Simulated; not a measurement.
## Magnetic state of EuGe2Ru2 from several starts

Does EuGe2Ru2 prefer parallel or opposed moments?

Calculated with an electronic-structure code; PBEsol with U = 6 eV on Eu f; plane-wave spin-polarised DFT, collinear, default PAW files, self-consistent single point.

In doubt: couplings from runs with rigid moments are approximate, which bears on exchange couplings and what follows from them.

### Step 1. Set-up

The structure is tetragonal, space group I4/mmm (No. 139). The conventional cell has a = 4.289 Å, b = 4.289 Å, c = 10.115 Å, α = 90.00°, β = 90.00°, γ = 90.00°. Eu has 8 Ru at 3.32 Å and 10 Ge at 3.33 to 3.67 Å nearest. Nearest to Ge lie 4 Ru at 2.43 Å and 1 Ge at 2.77 Å and 5 Eu at 3.33 to 3.67 Å. Ru has 4 Ge at 2.43 Å and 4 Ru at 3.03 Å and 4 Eu at 3.32 Å nearest. Farther neighbours are not listed.

### Step 2. Start 1: ferro +

The first start has every moment pointing the same way.

The input, input.yaml:

```yaml
crystal:
  lattice:
    - [-2.1443587905, 2.1443587905, 5.0577433076]
    - [2.1443587905, -2.1443587905, 5.0577433076]
    - [2.1443587905, 2.1443587905, -5.0577433076]
  atoms:
    - { symbol: Eu, position: [0.0, 0.0, 0.0], spin: 7.0 }
    - { symbol: Ge, position: [0.63716466, 0.63716466, 0.0] }
    - { symbol: Ge, position: [0.36283534, 0.36283534, 0.0] }
    - { symbol: Ru, position: [0.25, 0.75, 0.5] }
    - { symbol: Ru, position: [0.75, 0.25, 0.5] }
magnetization:
  spin_polarized: true
kpoints:
  mp_grid: { grid: [14, 14, 14] }
hamiltonian:
  xc: pbesol
  hubbard:
    sites: [{ species: Eu, l: f, u_eff: 6.0 }]
    projectors: ortho-atomic
scf:
  occupations: { method: fermi_dirac, width: 0.1 }
  lower_state_search: "off"
checkpoint:
  write: ground.run
  compress: false
  write_wavefunctions: false
  write_every: 100000
```

Command:

```sh
$ dft run input.yaml --threads 4 --pin off --max-ram 8192MiB --backend cpu --events-out ev --progress --plain --runs-dir out
```

Numbers of over 12 decimals in the logs are rounded to 6 here.

What it wrote:

```text
Engine: dft, aarch64-unknown-linux-gnu
Pseudopotentials: kind: paw
Pseudopotential: Eu, paw, valence charge 17, recommended cutoff 420 eV (normal), Eu.paw
Pseudopotential: Ge, paw, valence charge 14, recommended cutoff 420 eV (normal), Ge.paw
Pseudopotential: Ru, paw, valence charge 16, recommended cutoff 420 eV (normal), Ru.paw
Functional definition: PBEsol
  exchange = pbesol_x
  correlation = pbesol_c
Crystal: 5 atoms, lattice volume = 93.028 Å³
Basis set: ecut = 420 eV, 1793 PW (Γ)
Bands: 51, of which v1, the nominal top of the filled ones, is band 39 counted from 1 (38 counted from 0)
Symmetry: 16 space group operations
Space group: I4/mmm (ITA 139), of the structure as read, at distance tolerance 4.5e-5 Å
Magnetic group: BNS 139.531 (UNI 1191), of the structure as read, at distance tolerance 4.5e-5 Å
k-points: 244 of 2744
Non-local potential: Eu, projectors of the file, l = 0: 3, l = 1: 2, l = 2: 2, l = 3: 3
Non-local potential: Ge, projectors of the file, l = 0: 2, l = 1: 2, l = 2: 3, l = 3: 1
Non-local potential: Ru, projectors of the file, l = 0: 3, l = 1: 2, l = 2: 2, l = 3: 1
PAW form: soft (Blöchl's): semilocal exchange-correlation on the pseudo side does not see the compensation charge
PAW frozen core: Eu, regenerated for the run's functional, and the local potential with it (the file was generated under x = pbe(κ = 0.804, μ = 0.219515), c = pbe(β = 0.066725))
PAW frozen core: Ge, regenerated for the run's functional, and the local potential with it (the file was generated under x = pbe(κ = 0.804, μ = 0.219515), c = pbe(β = 0.066725))
PAW frozen core: Ru, regenerated for the run's functional, and the local potential with it (the file was generated under x = pbe(κ = 0.804, μ = 0.219515), c = pbe(β = 0.066725))
PAW one-centre angular grid: Eu, 590 points (default); XC on 64 Gauss nodes
PAW one-centre angular grid: Ge, 590 points (default); XC on 64 Gauss nodes
PAW one-centre angular grid: Ru, 590 points (default); XC on 64 Gauss nodes
Initial density: superposition of atomic densities (chi_scale 0.1, normalization cell)
Starting moments: Σ|m| = 7 μB on 1 of 5 sites
Initial wavefunctions: pseudopotential atomic-orbital guess
Functional: x = pbesol(κ = 0.804, μ = 0.123457), c = pbesol(β = 0.046)
SCF iter   1: F=—  HF=-28806.269099 eV  |F-HF|=—  |Δ(HF+E_count)|=         —  Δρ=2.16e-1 (↑2.16e-1 ↓1.65e-1)  dr2=1.01e1  dr2_m=2.95e1  M=7.364 μB ∫|m|=7.641 μB  β_m=1.00  ethr=3.10e-3  ⟨swp⟩=6.1  Hψ=83345  notcnv=0  defer=8
preconditioner: auto → Kerker (q_TF=auto, 2.644 Å⁻¹)  [metal: Δε(μ)=0.006 eV  Ē_g=15.755 eV  σ=0.100 eV  W_gap=0.02  n_scr=32 (ndim 8)  ℏωp=29.6 eV  f_vac=0.000  D(μ)=3.28/eV (n_scr^D=32)]
spin=Collinear: Kerker preconditioning applied to the charge; magnetization (m = ρ↑ − ρ↓) channel mixes plain (no charge-response kernel on spin).
SCF iter   2: F=—  HF=-28798.732811 eV  |F-HF|=—  |Δ(HF+E_count)|=    7.54e0  Δρ=4.14e-2 (↑4.14e-2 ↓2.30e-2)  dr2=1.70e0  dr2_m=5.34e-1  M=7.117 μB ∫|m|=7.401 μB  β_m=1.00  ethr=3.10e-3  ⟨swp⟩=3.0  Hψ=57036  notcnv=0  defer=2048
SCF iter   3: F=—  HF=-28801.231944 eV  |F-HF|=—  |Δ(HF+E_count)|=    2.50e0  Δρ=1.42e-2 (↑1.42e-2 ↓9.85e-3)  dr2=6.32e-1  dr2_m=1.80e-2  M=7.057 μB ∫|m|=7.288 μB  β_m=1.00  ethr=2.20e-3  ⟨swp⟩=3.9  Hψ=41270  notcnv=0  defer=2089
SCF iter   4: F=—  HF=-28803.203918 eV  |F-HF|=—  |Δ(HF+E_count)|=    1.97e0  Δρ=9.65e-3 (↑9.65e-3 ↓3.52e-3)  dr2=1.04e-1  dr2_m=2.07e-2  M=7.028 μB ∫|m|=7.235 μB  β_m=0.30  ethr=8.21e-4  ⟨swp⟩=3.3  Hψ=46957  notcnv=0  defer=1844
SCF iter   5: F=—  HF=-28805.420784 eV  |F-HF|=—  |Δ(HF+E_count)|=    2.22e0  Δρ=4.65e-3 (↑3.66e-3 ↓4.65e-3)  dr2=2.53e-2  dr2_m=9.69e-3  M=7.046 μB ∫|m|=7.246 μB  β_m=1.00  ethr=1.36e-4  ⟨swp⟩=2.3  Hψ=47670  notcnv=0  defer=1737
SCF iter   6: F=—  HF=-28806.144901 eV  |F-HF|=—  |Δ(HF+E_count)|=   7.24e-1  Δρ=4.74e-3 (↑4.74e-3 ↓2.25e-3)  dr2=1.84e-2  dr2_m=5.82e-3  M=7.034 μB ∫|m|=7.229 μB  β_m=0.30  ethr=3.28e-5  ⟨swp⟩=2.5  Hψ=48732  notcnv=0  defer=1728
SCF iter   7: F=—  HF=-28806.477227 eV  |F-HF|=—  |Δ(HF+E_count)|=   3.32e-1  Δρ=3.98e-3 (↑3.98e-3 ↓1.50e-3)  dr2=8.92e-3  dr2_m=5.74e-3  M=7.032 μB ∫|m|=7.226 μB  β_m=0.30  ethr=2.38e-5  ⟨swp⟩=2.3  Hψ=40857  notcnv=0  defer=1724
Mixer restart at iter 7: flushing history
spin-set hold released at iteration 7 (site moments contracting): the magnetisation degrees of freedom join the quasi-Newton model from the next iteration; the mixer history was flushed
SCF iter   8: F=—  HF=-28806.606538 eV  |F-HF|=—  |Δ(HF+E_count)|=   1.29e-1  Δρ=1.50e-3 (↑1.40e-3 ↓1.50e-3)  dr2=7.14e-4  dr2_m=1.58e-3  M=7.042 μB ∫|m|=7.234 μB  β_m=0.65  ethr=1.16e-5  ⟨swp⟩=2.1  Hψ=37834  notcnv=0  defer=1720
SCF iter   9: F=—  HF=-28806.750554 eV  |F-HF|=—  |Δ(HF+E_count)|=   1.44e-1  Δρ=7.22e-3 (↑7.22e-3 ↓1.04e-3)  dr2=4.29e-2  dr2_m=1.26e-2  M=7.019 μB ∫|m|=7.209 μB  β_m=0.48  ethr=9.28e-7  ⟨swp⟩=3.1  Hψ=64560  notcnv=0  defer=1714
SCF iter  10: F=—  HF=-28806.736921 eV  |F-HF|=—  |Δ(HF+E_count)|=   1.36e-2  Δρ=5.70e-4 (↑4.82e-4 ↓5.70e-4)  dr2=8.36e-5  dr2_m=2.26e-4  M=7.044 μB ∫|m|=7.233 μB  β_m=0.71  ethr=9.28e-7  ⟨swp⟩=3.0  Hψ=49467  notcnv=0  defer=1714
SCF iter  11: F=—  HF=-28806.737079 eV  |F-HF|=—  |Δ(HF+E_count)|=   1.58e-4  Δρ=2.16e-4 (↑2.16e-4 ↓1.90e-4)  dr2=4.42e-5  dr2_m=3.12e-5  M=7.045 μB ∫|m|=7.234 μB  β_m=0.85  ethr=1.09e-7  ⟨swp⟩=2.3  Hψ=39925  notcnv=0  defer=1711
SCF iter  12: F=—  HF=-28806.737086 eV  |F-HF|=—  |Δ(HF+E_count)|=   7.18e-6  Δρ=5.32e-5 (↑5.32e-5 ↓3.64e-5)  dr2=8.41e-6  dr2_m=3.06e-7  M=7.045 μB ∫|m|=7.235 μB  β_m=0.84  ethr=5.74e-8  ⟨swp⟩=2.0  Hψ=38397  notcnv=0  defer=1711
SCF iter  13: F=—  HF=-28806.737085 eV  |F-HF|=—  |Δ(HF+E_count)|=   1.17e-6  Δρ=2.29e-5 (↑2.16e-5 ↓2.29e-5)  dr2=4.87e-6  dr2_m=1.23e-8  M=7.045 μB ∫|m|=7.235 μB  β_m=0.92  ethr=1.09e-8  ⟨swp⟩=2.0  Hψ=40589  notcnv=0  defer=1711
SCF iter  14: F=—  HF=-28806.737085 eV  |F-HF|=—  |Δ(HF+E_count)|=   6.52e-7  Δρ=5.09e-6 (↑4.39e-6 ↓5.09e-6)  dr2=1.10e-7  dr2_m=2.55e-9  M=7.046 μB ∫|m|=7.235 μB  β_m=0.77  ethr=6.33e-9  ⟨swp⟩=2.0  Hψ=29831  notcnv=0  defer=1711
SCF iter  15: F=-28806.737085 eV  HF=-28806.737085 eV  |F-HF|=1.65e-8  |Δ(HF+E_count)|=   5.64e-8  Δρ=6.45e-6 (↑6.45e-6 ↓2.16e-6)  dr2=3.54e-8  dr2_m=9.37e-9  M=7.046 μB ∫|m|=7.235 μB  ethr=1.30e-10  ⟨swp⟩=11.8  Hψ=95202  notcnv=0
SCF 1 converged in 15 iterations: F = -28806.737085 eV  dr2 = 3.54e-8
  greatest PAW one-centre occupation: 1.000 electrons in one spin orbital (limit 2), on the Eu atom at site 0 (counted from 0), in its partial waves of l = 0
SCF converged after 15 iterations
Magnetization: 7.0456 μB (42.0228 up, 34.9772 down)
Absolute magnetization: 7.2350 μB (∫|ρ↑−ρ↓|, with the PAW one-centre terms)
Spin contamination: 0.1237 ħ² per cell (⟨S²⟩ above its minimum at these occupations)
Per-site moments (μB) at R_I (Å): [(6.917276, 1.367701), (-0.00280212, 1.002047), (-0.00280212, 1.002047), (-0.035051, 1.002047), (-0.035051, 1.002047)]
Free energy (F): -28806.737085 eV
Harris-Foulkes:  -28806.737085 eV  (|F-HF|=1.65e-8)
Internal energy: -28806.651980 eV  (E = F + TS)
E sigma→0 (E₀):  -28806.694532 eV
Entropy (-TS):   -0.085105 eV (-17.021 meV/atom)
Fermi energy:    14.839687 eV
--- Per-component energies (eV) ---
  E_band       = -400.374329
  E_kinetic    = 1611.193325
  E_local      = -9534.952651  (includes V_loc(G=0)·N_el)
  E_nonlocal   = 2017.265843
  E_hartree    = 3821.082919
  E_xc         = -706.517758
  E_vxc        = -811.506678  (∫ρ·V_xc dr)
  E_hubbard    = 0.274665  (on-site DFT+U / exact-exchange correction)
  E_vhub       = -20.241117  (the Hubbard potential's part of the band-sum identity)
  E_paw        = -17050.804492  (= ΣΔE_a)
  E_vpaw       = -1304.289796  (= ΣTr[D̂ρ^β])
  E_aug_tail   = 0.000304  (compensation charges beyond the density's cutoff)
  E_ewald      = -8967.123431
  E_core_change = 2.929296  (= ΣΔE_core)
  E_smearing   = -0.085105  (= −TS)
  E_closure    = -0.000000  (closes the sum)
  Σ components = -28806.737085   (vs F -28806.737085, Δ=0.00e0)
Occupation matrices written to <dir>
```

Run time: 62 s. Hardware: 4 threads of Arm Neoverse V1, shared host; peak memory 1.9 GiB; 3.9 min of CPU time.

The column dr2 measures how far the density is from self-consistency, as an energy; F and HF (Harris–Foulkes) agree once it is small.

Site moment by atom:

```csv
atom,site moment (μB)
Eu1,6.92
Ge2,0.00
Ge3,0.00
Ru4,-0.04
Ru5,-0.04
```

The run ends ferromagnetic, with moments up to 6.92 μB.

### Step 3. Run 2 (antiferro q=(0,0,1/2) +−)

Wavevectors q are in fractions of the reciprocal vectors of the first cell as typed.

Opposed moments come next; the k mesh has the same density, so that energies compare.

The cell is doubled to 10 atoms to hold this order.

input.yaml, the sections that differ from step 2:

```yaml
crystal:
  lattice:
    - [-2.1443587905, 2.1443587905, 5.0577433076]
    - [2.1443587905, -2.1443587905, 5.0577433076]
    - [4.288717581, 4.288717581, -10.1154866152]
  atoms:
    - { symbol: Eu, position: [0.0, 0.0, 0.0], spin: 7.0 }
    - { symbol: Eu, position: [0.0, 0.0, 0.5], spin: -7.0 }
    - { symbol: Ge, position: [0.63716466, 0.63716466, 0.0] }
    - { symbol: Ge, position: [0.63716466, 0.63716466, 0.5] }
    - { symbol: Ge, position: [0.36283534, 0.36283534, 0.0] }
    - { symbol: Ge, position: [0.36283534, 0.36283534, 0.5] }
    - { symbol: Ru, position: [0.25, 0.75, 0.25] }
    - { symbol: Ru, position: [0.25, 0.75, 0.75] }
    - { symbol: Ru, position: [0.75, 0.25, 0.25] }
    - { symbol: Ru, position: [0.75, 0.25, 0.75] }
kpoints:
  mp_grid: { grid: [14, 14, 7] }
# magnetization, hamiltonian, scf, checkpoint: as in step 2
```

What it wrote:

```text
[...]
Crystal: 10 atoms, lattice volume = 186.055 Å³
Basis set: ecut = 420 eV, 3631 PW (Γ)
Bands: 101, of which v1, the nominal top of the filled ones, is band 77 counted from 1 (76 counted from 0)
Symmetry: 8 space group operations
[...]
k-points: 228 of 1372
[...]
Starting moments: Σ|m| = 14 μB on 2 of 10 sites
Starting magnetic order: antiferromagnet; a translation exchanges its spin sublattices: spin-degenerate at every k-point
[...]
SCF iter   1: F=—  HF=-57612.583388 eV  |F-HF|=—  |Δ(HF+E_count)|=         —  Δρ=1.92e-1 (↑1.92e-1 ↓1.92e-1)  dr2=2.02e1  dr2_m=5.91e1  M=0.000 μB ∫|m|=14.948 μB  β_m=1.00  ethr=3.10e-3  ⟨swp⟩=5.3  Hψ=75417  notcnv=0  defer=1006
[...]
SCF iter  15: F=-57613.461277 eV  HF=-57613.461277 eV  |F-HF|=2.41e-8  |Δ(HF+E_count)|=   4.81e-8  Δρ=4.16e-6 (↑4.16e-6 ↓4.16e-6)  dr2=5.36e-8  dr2_m=1.29e-8  M=0.000 μB ∫|m|=14.251 μB  ethr=6.49e-11  ⟨swp⟩=13.7  Hψ=103936  notcnv=0
SCF 1 converged in 15 iterations: F = -57613.461277 eV  dr2 = 5.36e-8
[...]
SCF converged after 15 iterations
Magnetization: 0.0000 μB (77.0000 up, 77.0000 down)
Absolute magnetization: 14.2541 μB (∫|ρ↑−ρ↓|, with the PAW one-centre terms)
[...]
Per-site moments (μB) at R_I (Å): [(6.906403, 1.367701), (-6.906403, 1.367701), (-0.00253717, 1.002047), (0.00253717, 1.002047), (-0.00253717, 1.002047), (0.00253717, 1.002047), (-2.559437402855977e-16, 1.002047), (2.304929843328396e-17, 1.002047), (6.158513516051226e-17, 1.002047), (-2.7114027567422586e-16, 1.002047)]
Free energy (F): -57613.461277 eV
[...]
Internal energy: -57613.290600 eV  (E = F + TS)
E sigma→0 (E₀):  -57613.375938 eV
Entropy (-TS):   -0.170677 eV (-17.068 meV/atom)
Fermi energy:    14.840906 eV
[...]
Occupation matrices written to <dir>
```

Elapsed: 2.1 min, on 4 threads; peak memory 5.7 GiB; 7.9 min of CPU time.

Site moment by atom:

```csv
atom,site moment (μB)
Eu1,6.91
Eu2,-6.91
Ge3,0.00
Ge4,0.00
Ge5,0.00
Ge6,0.00
Ru7,0.00
Ru8,0.00
Ru9,0.00
Ru10,0.00
```

The run ends antiferromagnetic, with moments up to 6.91 μB, 1.29 meV an atom above the first run in free energy.

### Step 4. Start 3: antiferro q=(1/2,1/2,1/2) +−

The density is converged from the given moments; the state reached depends on that start.

This order needs a doubled cell of 10 atoms.

This run holds the same structure in another cell (a 5.897 → 11.794 Å, b 5.897 → 10.115 Å, c 11.794 → 4.289 Å, α 137.4 → 90.0°, β 137.4 → 68.7°, γ 61.9 → 30.9°).

input.yaml, the sections that differ from step 3:

```yaml
crystal:
  lattice:
    - [-4.288717581, 4.288717581, 10.1154866152]
    - [0.0, 0.0, 10.1154866152]
    - [0.0, 4.288717581, 0.0]
  atoms:
    - { symbol: Eu, position: [0.0, 0.0, 0.0], spin: 7.0 }
    - { symbol: Eu, position: [0.5, 0.0, 0.0], spin: -7.0 }
    - { symbol: Ge, position: [0.0, 0.63716466, 0.0] }
    - { symbol: Ge, position: [0.5, 0.63716466, 0.0] }
    - { symbol: Ge, position: [0.0, 0.36283534, 0.0] }
    - { symbol: Ge, position: [0.5, 0.36283534, 0.0] }
    - { symbol: Ru, position: [0.5, 0.75, 0.5] }
    - { symbol: Ru, position: [0.0, 0.75, 0.5] }
    - { symbol: Ru, position: [0.0, 0.25, 0.5] }
    - { symbol: Ru, position: [0.5, 0.25, 0.5] }
kpoints:
  mp_grid: { grid: [7, 14, 14] }
# magnetization, hamiltonian, scf, checkpoint: as in step 3
```

What it wrote:

```text
[...]
Free energy (F): -57613.455328 eV
[...]
Internal energy: -57613.284685 eV  (E = F + TS)
E sigma→0 (E₀):  -57613.370007 eV
Entropy (-TS):   -0.170644 eV (-17.064 meV/atom)
Fermi energy:    14.840873 eV
[...]
Occupation matrices written to <dir>
[key lines of the parts left out:]
SCF converged after 15 iterations
Magnetization: 0.0000 μB (77.0000 up, 77.0000 down)
```

The job ended after 1.7 min (4 threads; peak memory 3.8 GiB).

Site moment by atom:

```csv
atom,site moment (μB)
Eu1,6.90
Eu2,-6.90
Ge3,0.01
Ge4,-0.01
Ge5,0.01
Ge6,-0.01
Ru7,0.00
Ru8,0.00
Ru9,0.00
Ru10,0.00
```

The run ends antiferromagnetic, with moments up to 6.90 μB, 1.88 meV an atom above the first run in free energy.

### Step 5. Run 4 (antiferro q=(0,1/2,0) +−)

The density is converged from the given moments; the state reached depends on that start.

The cell is doubled to 10 atoms to hold this order.

This run holds the same structure in another cell (a 11.794 → 5.897 Å, b 10.115 → 11.794 Å, c 4.289 → 5.897 Å, α 90.0 → 137.4°, β 68.7 → 137.4°, γ 30.9 → 61.9°).

input.yaml, the sections that differ from step 4:

```yaml
crystal:
  lattice:
    - [-2.1443587905, 2.1443587905, 5.0577433076]
    - [4.288717581, -4.288717581, 10.1154866152]
    - [2.1443587905, 2.1443587905, -5.0577433076]
  atoms:
    - { symbol: Eu, position: [0.0, 0.0, 0.0], spin: 7.0 }
    - { symbol: Eu, position: [0.0, 0.5, 0.0], spin: -7.0 }
    - { symbol: Ge, position: [0.63716466, 0.31858233, 0.0] }
    - { symbol: Ge, position: [0.63716466, 0.81858233, 0.0] }
    - { symbol: Ge, position: [0.36283534, 0.18141767, 0.0] }
    - { symbol: Ge, position: [0.36283534, 0.68141767, 0.0] }
    - { symbol: Ru, position: [0.25, 0.375, 0.5] }
    - { symbol: Ru, position: [0.25, 0.875, 0.5] }
    - { symbol: Ru, position: [0.75, 0.125, 0.5] }
    - { symbol: Ru, position: [0.75, 0.625, 0.5] }
kpoints:
  mp_grid: { grid: [14, 7, 14] }
# magnetization, hamiltonian, scf, checkpoint: as in step 4
```

What it wrote:

```text
[...]
Crystal: 10 atoms, lattice volume = 186.055 Å³
Basis set: ecut = 420 eV, 3621 PW (Γ)
Bands: 101, of which v1, the nominal top of the filled ones, is band 77 counted from 1 (76 counted from 0)
Symmetry: 4 space group operations
[...]
k-points: 372 of 1372
[...]
Starting moments: Σ|m| = 14 μB on 2 of 10 sites
[...]
Free energy (F): -57613.460732 eV
[...]
Internal energy: -57613.289178 eV  (E = F + TS)
E sigma→0 (E₀):  -57613.374955 eV
Entropy (-TS):   -0.171553 eV (-17.155 meV/atom)
Fermi energy:    14.840210 eV
[...]
Occupation matrices written to <dir>
[key lines of the parts left out:]
SCF converged after 15 iterations
Magnetization: 0.0000 μB (77.0000 up, 77.0000 down)
```

Run time: 5 min. Hardware: 4 threads; peak memory 7.4 GiB; 17 min of CPU time.

The run ends antiferromagnetic, with moments up to 6.90 μB, 1.34 meV an atom above the first run in free energy.

### Step 6. Energies of the orders

Lowest of the starts tried; no proof of the ground state. Ranking, by row:

```csv
typed order,final state,order kept,energy over the lowest (meV an atom),energy (meV a magnetic atom),largest moment (μB),net moment (μB a cell),atoms
ferro +,ferromagnetic,yes,0,0,6.917,7.046,5
"antiferro q=(0,0,1/2) +-",antiferromagnetic,yes,1.289,6.446,6.906,0,10
"antiferro q=(0,1/2,0) +-",antiferromagnetic,yes,1.344,6.719,6.904,0,10
"antiferro q=(1/2,1/2,1/2) +-",antiferromagnetic,yes,1.884,9.42,6.903,0,10
```

### Step 7. Do the couplings give these energies?

Couplings from a run on the lowest state (rigid moments), the nearest shells, then any above a tenth of the largest J:

```csv
pair,distance (Å),mean J (meV),range within the shell (meV)
Eu–Eu,4.29,0.123,0
Eu–Eu,5.90,0.309,0
Eu–Eu,6.07,0.0694,0
Eu–Eu,8.46,0.0584,0
Eu–Eu,8.58,0.0354,0
Eu–Eu,9.59,0.00198,0
Eu–Eu,10.12,-0.0158,0
Eu–Eu,10.41,0.0199,0
```

With E = −Σ J e·e over ordered pairs, summed pair by pair out to 10.99 Å, the orders cost (meV a magnetic atom):

```csv
typed order,self-consistent,from the couplings
ferro +,0.0,0.0
"antiferro q=(0,0,1/2) +-",6.4,4.8
"antiferro q=(0,1/2,0) +-",6.7,4.7
"antiferro q=(1/2,1/2,1/2) +-",9.4,7.1
```

### Step 8. Outcome

```json
{
 "lowest state found": "ferromagnetic (typed ferro +)",
 "largest site moment in that state": "6.92 μB",
 "net moment a cell in that state": "7.05 μB",
 "next state": "antiferromagnetic, 6.45 meV a magnetic atom higher"
}
```

**Reading.** Of the runs that finished, the ferromagnetic state from the start «ferro +» lies lowest, with moments up to 6.92 μB, 6.4 meV a magnetic atom below the next, an antiferromagnetic state. The moments on Eu change by no more than 1 % between the orders, so they keep their size. The couplings rank the orders otherwise than the self-consistent runs; why was not tested.

**Limits.** Only free energies at a smearing of 0.1 eV are compared; with states at the Fermi level the differences shift at zero width. Only 4 distinct end states were reached, which is no proof of the ground state: further patterns and wavevectors are not in the ranking. The cell is a computed entry of a database, at its computed volume; whether it is the phase that this substance takes at low temperature was not checked, so the results belong to this structure alone. The program's own search for lower states was off in the run that this rests on. The 4f shell is half filled, so it carries no orbital moment to first order.

[Logs and program files are shortened in this print: banners, set-up blocks, solver, clock and traceback lines can be left out without a mark of their own.]

[Logs are printed without paths, hosts, clocks, repeated set-up lines and the standing remarks that a program may print on its own settings, such as how far it seeks lower states.]

[Hosts, paths, dates, database ids (printed as entryN), source tags and the programs' standing remarks are cut or masked in the printed files.]

[Where a cell is said to come from a database of computed structures, the database is the Materials Project.]
